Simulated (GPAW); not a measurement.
**TiO2 (Rutile): convergence and level of theory in optics**

Aim: to see which settings the spectrum of TiO2 (Rutile) depends on, and what each costs.

Method: DFT, PBE, plane-wave PAW (GPAW data sets), scalar-relativistic, RPA, optical limit, in GPAW 26.7.0.

**1. Set-up**

The structure is tetragonal, space group P4_2/mnm (No. 136). The conventional cell has a = 4.592 Å, b = 4.592 Å, c = 2.957 Å, α = 90.00°, β = 90.00°, γ = 90.00°. Ti has 6 O at 1.95 to 1.98 Å nearest. Nearest to O lie 3 Ti at 1.95 to 1.98 Å. Farther neighbours and most contacts between anions are not listed.

As a file:

```cif
data_structure
_symmetry_space_group_name_H-M 'P 1'
_symmetry_Int_Tables_number 1
_cell_length_a 4.5922
_cell_length_b 4.5922
_cell_length_c 2.9574
_cell_angle_alpha 90.000
_cell_angle_beta 90.000
_cell_angle_gamma 90.000
_cell_volume 62.37
loop_
_atom_site_label
_atom_site_type_symbol
_atom_site_fract_x
_atom_site_fract_y
_atom_site_fract_z
_atom_site_occupancy
Ti1 Ti 0.50000 0.50000 0.50000 1
Ti2 Ti 0.00000 0.00000 0.00000 1
O3 O 0.80496 0.19504 0.50000 1
O4 O 0.69504 0.69504 0.00000 1
O5 O 0.19504 0.80496 0.50000 1
O6 O 0.30496 0.30496 0.00000 1
```

**2. Ground state**

First the ground state: is it a metal or has it a gap?

This step: DFT, PBE, plane-wave PAW (GPAW data sets), scalar-relativistic, ground state (GPAW 26.7.0).

File gs.py:

```python
from ase import Atoms
from ase.dft.bandgap import bandgap
from gpaw import GPAW, PW, FermiDirac

atoms = Atoms(['Ti', 'Ti', 'O', 'O', 'O', 'O'],
              cell=[[4.592200000000, 0.000000000000, 0.000000000000],
                    [0.000000000000, 4.592200000000, 0.000000000000],
                    [0.000000000000, 0.000000000000, 2.957400000000]],
              scaled_positions=[[0.500000000000, 0.500000000000, 0.500000000000],
                                [0.000000000000, 0.000000000000, 0.000000000000],
                                [0.804960000000, 0.195040000000, 0.500000000000],
                                [0.695040000000, 0.695040000000, 0.000000000000],
                                [0.195040000000, 0.804960000000, 0.500000000000],
                                [0.304960000000, 0.304960000000, 0.000000000000]],
              pbc=[True, True, True])
atoms.calc = GPAW(mode=PW(450), xc='PBE', kpts={'size': (5, 5, 8), 'gamma': True},
                  occupations=FermiDirac(0.05), maxiter=150, txt='gs.txt')
print('energy (eV)', atoms.get_potential_energy())
print('Fermi level (eV)', atoms.calc.get_fermi_level())
print('valence electrons', atoms.calc.get_number_of_electrons())
print('gap (eV)', bandgap(atoms.calc, output=None)[0])
print('direct gap (eV)', bandgap(atoms.calc, direct=True, output=None)[0])
atoms.calc.write('gs.gpw')
```

Started as:

```
> OMP_NUM_THREADS=1 python gs.py
```

Numbers of over 12 decimals in the logs are rounded to 6 here.

Output:

```text
__  _  _
 | _ |_)|_||  |
 |__||  | ||/\| - 26.7.0

Versions:
  Python: 3.12.14
  ASE:    3.29.0
  Numpy:  2.5.5
  Scipy:  1.18.1
  Libxc:  7.0.0

Input parameters:
  mode=PW(ecut=450.000000),
  kpts=MonkhorstPack(size=(5, 5, 8), gamma=True),
  maxiter=150,
  occupations=Occupations(name='fermi-dirac', width=0.05, fixmagmom=False),
  xc=XC(name='PBE')

Diagonalizing LCAO Hamiltonian
Converting LCAO to pw mode
[...]
|         16 |         1.874 |     2.000 |
|         17 |         3.111 |     2.000 |
[...]
|         31 |        12.359 |     0.000 |
|         32 |        13.456 |     0.000 |

Gap: 1.879 eV
Transition (v -> c):
  (s=0, k=0, n=23, [0.00, 0.00, 0.00]) -> (s=0, k=0, n=24, [0.00, 0.00, 0.00])
No difference between direct/indirect transitions

--- standard output ---
energy (eV) -48.470798
Fermi level (eV) 6.611590
valence electrons 48.0
gap (eV) 1.879195
direct gap (eV) 1.879195
[key lines of the parts left out:]
Converged in 12 steps
Free energy:     -48.470798
dipole moment: (-14.812681, -14.812681, -26.213070)  # |e|*Ang
```

Run time: 42 s. Hardware: 1 thread of Arm Neoverse V2, shared host; peak memory 0.18 GiB.

This step gave:

- energy: -48.47 eV
- Fermi energy: 6.612 eV
- gap on the k-mesh: 1.879 eV
- direct gap on the mesh: 1.879 eV
- electrons: 48

There is a gap, 1.88 eV on this mesh (points off the mesh can give less), so no carriers' term is needed.

**3. Bands for the response**

At the fixed density, many empty bands are solved on the mesh of the response, since the spectrum sums over them.

This step: DFT, PBE, plane-wave PAW (GPAW data sets), scalar-relativistic, bands at fixed density (GPAW 26.7.0).

File nscf.py:

```python
from ase.dft.bandgap import bandgap
from gpaw import GPAW, FermiDirac

calc = GPAW('gs.gpw').fixed_density(kpts={'size': (6, 6, 10), 'gamma': True}, nbands=53, convergence={'bands': 47},
                                    occupations=FermiDirac(0.001), txt='nscf.txt')
print('gap (eV)', bandgap(calc, output=None)[0])
print('direct gap (eV)', bandgap(calc, direct=True, output=None)[0])
print('top band over the Fermi level (eV)', min(calc.get_eigenvalues(kpt=k)[46] for k in range(len(calc.get_ibz_k_points()))) - calc.get_fermi_level())
calc.write('full.gpw', mode='all')
```

Started as:

```
> OMP_NUM_THREADS=1 python nscf.py
```

Output:

```text
Diagonalizing LCAO Hamiltonian
Converting LCAO to pw mode
convergence criteria:
- Maximum integral of absolute [eigenst]ate change: 4e-08 eV^2 / valence electron
maximum number of iterations: 150

SCF iterations
|iter     |      energy | eigst |  dens |
|iter:   1||             | +2.26 |       |
|iter:   2||             | +1.20 |       |
|iter:   3||             | -0.07 |       |
[...]
|iter:   8||             | -5.83 |       |
|iter:   9||             | -6.87 |       |
|iter:  10||             | -7.64c|       |
SCF steps: 10
  __  _  _
 | _ |_)|_||  |
 |__||  | ||/\| - 26.7.0

Versions:
  Python: 3.12.14
  ASE:    3.29.0
  Numpy:  2.5.5
  Scipy:  1.18.1
  Libxc:  7.0.0

Input parameters:
  mode=PW(ecut=450.000000),
  convergence={'bands': 47},
  gpts=array([24, 24, 15]),
  kpts=MonkhorstPack(size=(6, 6, 10), gamma=True),
  maxiter=150,
  nbands=53,
  occupations=Occupations(name='fermi-dirac', width=0.001, fixmagmom=False),
  parallel={},
  xc=XC(name='PBE')

--- standard output ---
gap (eV) 1.879195
direct gap (eV) 1.879195
top band over the Fermi level (eV) 20.826028
```

Elapsed: 85 s, on 1 thread; peak memory 0.27 GiB.

**4. Dielectric function, RPA**

Transitions between filled and empty bands, summed over the zone, give the optical response, so mesh, band count and broadening shape it.

The induced potential is part of this response.

This step: DFT, PBE, plane-wave PAW (GPAW data sets), scalar-relativistic, RPA, optical limit (GPAW 26.7.0).

File df.py:

```python
from gpaw.response.df import DielectricFunction

df = DielectricFunction('full.gpw', frequencies={'type': 'nonlinear', 'domega0': 0.03, 'omega2': 8},
                        ecut=30,
                        eta=0.2,
                        nbands=47,
                        txt='df.txt')
for direction in ['x', 'z']:
    df.get_dielectric_function(xc='RPA', direction=direction, filename=f'df_{direction}.csv')
```

Started as:

```
> OMP_NUM_THREADS=1 python df.py
```

Output:

```text
Using integrator: PointIntegrator
NonLinearFrequencyDescriptor(from 0.000 to 81.948 eV, 522 points)
Nonperiodic BCs:  [False False False]
Using integrator: PointIntegrator
NonLinearFrequencyDescriptor(from 0.000 to 81.948 eV, 522 points)
Nonperiodic BCs:  [False False False]

Calculating chi0 body with:
    Ground state adapter containing:
    Number of spins: 1
    Number of kpoints: 360
    Number of irreducible kpoints: 78
    Number of completely occupied states: 24
    Number of partially occupied states: 24

    Linear response parametrization:
    q_c: [0.0, 0.0, 0.0]
[...]
Calculating chi0 optical extensions with:
    Ground state adapter containing:
    Number of spins: 1
    Number of kpoints: 360
    Number of irreducible kpoints: 78
    Number of completely occupied states: 24
    Number of partially occupied states: 24

    Linear response parametrization:
    Number of frequency points: 522
    Planewave cutoff: 30.0
    Number of bands: 47
    Number of planewaves: 23
    Broadening (eta): 0.2
Integrating chi0 head and wings.

Symmetries of q_c:
    Direct symmetries (Uq -> q): 8
    Indirect symmetries (TUq -> q): 0
In total 8 allowed symmetries.

78 groups of equivalent kpoints. 78.333333% reduction.

Integral kind: spectral function wings
```

Run time: 17 s. Hardware: 1 thread; peak memory 0.24 GiB.

Read-outs, printed or worked out from the files:

- electronic dielectric constant ε∞, mean over x, y and z (by symmetry where fewer were run): 6.995

Sum at mesh points, not converged in k; values under the direct gap are tails of Lorentzian lines. Im ε against photon energy; read off at these points:

```tsv
photon energy (eV)	E ∥ x	E ∥ z
0.00	0	0
0.50	0.0577	0.0735
1.00	0.131	0.167
1.50	0.252	0.323
2.00	0.541	0.692
2.50	1.68	2.48
3.00	6.42	7.67
3.50	7.24	9.31
3.81	7.18	10.2
4.00	7.42	9.80
4.50	7.15	6.99
5.00	5.26	5.11
5.50	3.87	4.11
6.00	3.45	4.91
6.50	3.82	5.14
7.00	5.13	6.69
7.44	5.45	10.6
7.50	5.56	10.6
8.00	4.92	7.57
8.50	3.54	5.45
9.00	2.14	3.75
9.50	1.89	2.77
10.00	1.64	1.75
10.50	1.40	1.20
11.00	1.26	0.909
11.50	1.24	0.678
12.00	1.22	0.595
12.50	1.19	0.733
13.00	1.58	0.826
13.50	1.38	0.742
14.00	1.04	0.877
14.50	0.942	0.972
15.00	1.13	1.34
15.50	1.04	1.29
16.00	0.954	1.35
16.50	1.15	1.36
17.00	1.15	1.61
17.50	1.14	1.73
18.00	1.27	1.69
18.50	1.44	1.41
19.00	1.53	1.66
19.50	1.52	1.61
```

**5. Bootstrap kernel with scissors of 1.5 eV**

A long-range kernel whose strength is iterated with ε.

This step: DFT, PBE, plane-wave PAW (GPAW data sets), scalar-relativistic, linear-response TDDFT with the bootstrap kernel, optical limit (GPAW 26.7.0).

File df.py:

```python
from gpaw.response.df import DielectricFunction

df = DielectricFunction('full.gpw', frequencies={'type': 'nonlinear', 'domega0': 0.03, 'omega2': 8},
                        ecut=30,
                        eta=0.2,
                        nbands=47,
                        eshift=1.5,
                        txt='df.txt')
for direction in ['x']:
    df.get_dielectric_function(xc='Bootstrap', direction=direction, filename=f'df_{direction}.csv')
```

Started as:

```
> OMP_NUM_THREADS=1 python df.py
```

Output:

```text
Using integrator: PointIntegrator
NonLinearFrequencyDescriptor(from 0.000 to 81.948 eV, 522 points)
Nonperiodic BCs:  [False False False]
Using integrator: PointIntegrator
NonLinearFrequencyDescriptor(from 0.000 to 81.948 eV, 522 points)
Nonperiodic BCs:  [False False False]

Calculating chi0 body with:
    Ground state adapter containing:
    Number of spins: 1
    Number of kpoints: 360
    Number of irreducible kpoints: 78
    Number of completely occupied states: 24
    Number of partially occupied states: 24

    Linear response parametrization:
    q_c: [0.0, 0.0, 0.0]
[...]
Calculating chi0 optical extensions with:
    Ground state adapter containing:
    Number of spins: 1
    Number of kpoints: 360
    Number of irreducible kpoints: 78
    Number of completely occupied states: 24
    Number of partially occupied states: 24

    Linear response parametrization:
    Number of frequency points: 522
    Planewave cutoff: 30.0
    Number of bands: 47
    Number of planewaves: 23
    Broadening (eta): 0.2
Integrating chi0 head and wings.

Symmetries of q_c:
    Direct symmetries (Uq -> q): 8
    Indirect symmetries (TUq -> q): 0
In total 8 allowed symmetries.

78 groups of equivalent kpoints. 78.333333% reduction.

Integral kind: spectral function wings
```

Run time: 17 s. Hardware: 1 thread; peak memory 0.24 GiB.

This step gave:

* electronic dielectric constant ε∞ along x: 6.139

The runs together. Table of Im ε by photon energy; read off at these points:

```tsv
photon energy (eV)	base run	bootstrap kernel with scissors of 1.5 eV
0.0	0	0
0.5	0.0577	0.0299
1.0	0.131	0.0636
1.5	0.252	0.106
2.0	0.541	0.167
2.5	1.68	0.265
3.0	6.42	0.459
3.5	7.24	1.000
4.0	7.42	3.59
4.5	7.15	11.7
5.0	5.26	9.97
5.5	3.87	8.72
6.0	3.45	7.37
6.5	3.82	5.05
7.0	5.13	3.88
7.5	5.56	3.66
8.0	4.92	4.16
8.5	3.54	5.46
9.0	2.14	5.34
9.5	1.89	4.27
10.0	1.64	2.98
10.5	1.40	1.86
11.0	1.26	1.71
11.5	1.24	1.51
12.0	1.22	1.31
12.5	1.19	1.20
13.0	1.58	1.22
13.5	1.38	1.20
14.0	1.04	1.18
14.5	0.942	1.56
15.0	1.13	1.32
15.5	1.04	1.00
16.0	0.954	0.924
16.5	1.15	1.11
17.0	1.15	1.03
17.5	1.14	0.950
18.0	1.27	1.15
18.5	1.44	1.15
19.0	1.53	1.15
19.5	1.52	1.28
```

ε∞ along x goes from 6.56 to 6.14, at about the same cost with the bands' step included (this step alone took 17 s, against 17 s). Kernel and scissors change together here, so their effects are mixed. The two runs hold different numbers of directions, so their times don't compare closely.

**6. Broadening, 0.5 eV**

Only the lines' width or shape changes, not the transitions.

This step: DFT, PBE, plane-wave PAW (GPAW data sets), scalar-relativistic, RPA, optical limit (GPAW 26.7.0).

File df.py:

```python
from gpaw.response.df import DielectricFunction

df = DielectricFunction('full.gpw', frequencies={'type': 'nonlinear', 'domega0': 0.03, 'omega2': 8},
                        ecut=30,
                        eta=0.5,
                        nbands=47,
                        txt='df.txt')
for direction in ['x']:
    df.get_dielectric_function(xc='RPA', direction=direction, filename=f'df_{direction}.csv')
```

Started as:

```
> OMP_NUM_THREADS=1 python df.py
```

Output:

```text
Using integrator: PointIntegrator
NonLinearFrequencyDescriptor(from 0.000 to 81.948 eV, 522 points)
Nonperiodic BCs:  [False False False]
Using integrator: PointIntegrator
NonLinearFrequencyDescriptor(from 0.000 to 81.948 eV, 522 points)
Nonperiodic BCs:  [False False False]

Calculating chi0 body with:
    Ground state adapter containing:
    Number of spins: 1
    Number of kpoints: 360
    Number of irreducible kpoints: 78
    Number of completely occupied states: 24
    Number of partially occupied states: 24

    Linear response parametrization:
    q_c: [0.0, 0.0, 0.0]
[...]
Calculating chi0 optical extensions with:
    Ground state adapter containing:
    Number of spins: 1
    Number of kpoints: 360
    Number of irreducible kpoints: 78
    Number of completely occupied states: 24
    Number of partially occupied states: 24

    Linear response parametrization:
    Number of frequency points: 522
    Planewave cutoff: 30.0
    Number of bands: 47
    Number of planewaves: 23
    Broadening (eta): 0.5
Integrating chi0 head and wings.

Symmetries of q_c:
    Direct symmetries (Uq -> q): 8
    Indirect symmetries (TUq -> q): 0
In total 8 allowed symmetries.

78 groups of equivalent kpoints. 78.333333% reduction.

Integral kind: spectral function wings
```

The job ended after 17 s (1 thread; peak memory 0.24 GiB).

This step gave:

| Item | Value |
| --- | --- |
| electronic dielectric constant ε∞ along x | 6.501 |

The runs together. The Im ε by photon energy; read off at these points:

```tsv
photon energy (eV)	base run	broadening, 0.5 eV
0.0	0	0
0.5	0.0577	0.139
1.0	0.131	0.313
1.5	0.252	0.585
2.0	0.541	1.13
2.5	1.68	2.44
3.0	6.42	4.75
3.5	7.24	5.93
4.0	7.42	6.22
4.5	7.15	5.96
5.0	5.26	4.99
5.5	3.87	4.08
6.0	3.45	3.76
6.5	3.82	3.95
7.0	5.13	4.51
7.5	5.56	4.72
8.0	4.92	4.29
8.5	3.54	3.38
9.0	2.14	2.49
9.5	1.89	2.05
10.0	1.64	1.76
10.5	1.40	1.53
11.0	1.26	1.38
11.5	1.24	1.31
12.0	1.22	1.29
12.5	1.19	1.30
13.0	1.58	1.41
13.5	1.38	1.32
14.0	1.04	1.14
14.5	0.942	1.07
15.0	1.13	1.10
15.5	1.04	1.07
16.0	0.954	1.06
16.5	1.15	1.12
17.0	1.15	1.15
17.5	1.14	1.19
18.0	1.27	1.27
18.5	1.44	1.39
19.0	1.53	1.47
19.5	1.52	1.50
```

ε∞ along x goes from 6.56 to 6.50, at about the same cost with the bands' step included (this step alone took 17 s, against 17 s). The two runs hold different numbers of directions, so their times don't compare closely.

**7. One more variant**

In this try the input is made faulty on purpose, to show what that does.

File df.py:

```python
from gpaw.response.df import DielectricFunction

df = DielectricFunction('full.gpw', frequencies={'type': 'nonlinear', 'domega0': 0.03, 'omega2': 8},
                        ecut=30,
                        eta=0.2,
                        nbands=47,
                        txt='df.txt')
for direction in ['w']:
    df.get_dielectric_function(xc='RPA', direction=direction, filename=f'df_{direction}.csv')
```

Started as:

```
> OMP_NUM_THREADS=1 python df.py
```

Output:

```text
Using integrator: PointIntegrator
NonLinearFrequencyDescriptor(from 0.000 to 81.948 eV, 522 points)
Nonperiodic BCs:  [False False False]
Using integrator: PointIntegrator
NonLinearFrequencyDescriptor(from 0.000 to 81.948 eV, 522 points)
Nonperiodic BCs:  [False False False]

Calculating chi0 body with:
    Ground state adapter containing:
    Number of spins: 1
    Number of kpoints: 360
    Number of irreducible kpoints: 78
    Number of completely occupied states: 24
    Number of partially occupied states: 24

    Linear response parametrization:
    q_c: [0.0, 0.0, 0.0]
    Number of frequency points: 522
    Planewave cutoff: 30.0
    Number of bands: 47
    Number of planewaves: 23
    Broadening (eta): 0.2

Integrating chi0 body.

Symmetries of q_c:
    Direct symmetries (Uq -> q): 8
    Indirect symmetries (TUq -> q): 0
In total 8 allowed symmetries.

78 groups of equivalent kpoints. 78.333333% reduction.

Integral kind: spectral function

Calculating chi0 optical extensions with:
    Ground state adapter containing:
    Number of spins: 1
    Number of kpoints: 360
    Number of irreducible kpoints: 78
    Number of completely occupied states: 24
    Number of partially occupied states: 24

    Linear response parametrization:
    Number of frequency points: 522
    Planewave cutoff: 30.0
    Number of bands: 47
    Number of planewaves: 23
    Broadening (eta): 0.2
Integrating chi0 head and wings.

Symmetries of q_c:
    Direct symmetries (Uq -> q): 8
    Indirect symmetries (TUq -> q): 0
In total 8 allowed symmetries.

78 groups of equivalent kpoints. 78.333333% reduction.

Integral kind: spectral function wings

--- standard output ---
[traceback left out]
KeyError: 'w'
```

It took 17 s on 1 thread; peak memory 0.24 GiB.

The run ended with an error.

The fault put into the input: a direction that is no axis.

The cure is to go back to the base run's input.

(Continued in part 2 of 2.)

[Machine, clock and banner lines and Python warnings are left out of the logs.]

[Logs are printed without paths, hosts, clocks, repeated set-up lines and the standing remarks that a program may print on its own settings, such as how far it seeks lower states.]

[Hosts, paths, dates, database ids (printed as entryN), source tags and the programs' standing remarks are cut or masked in the printed files.]
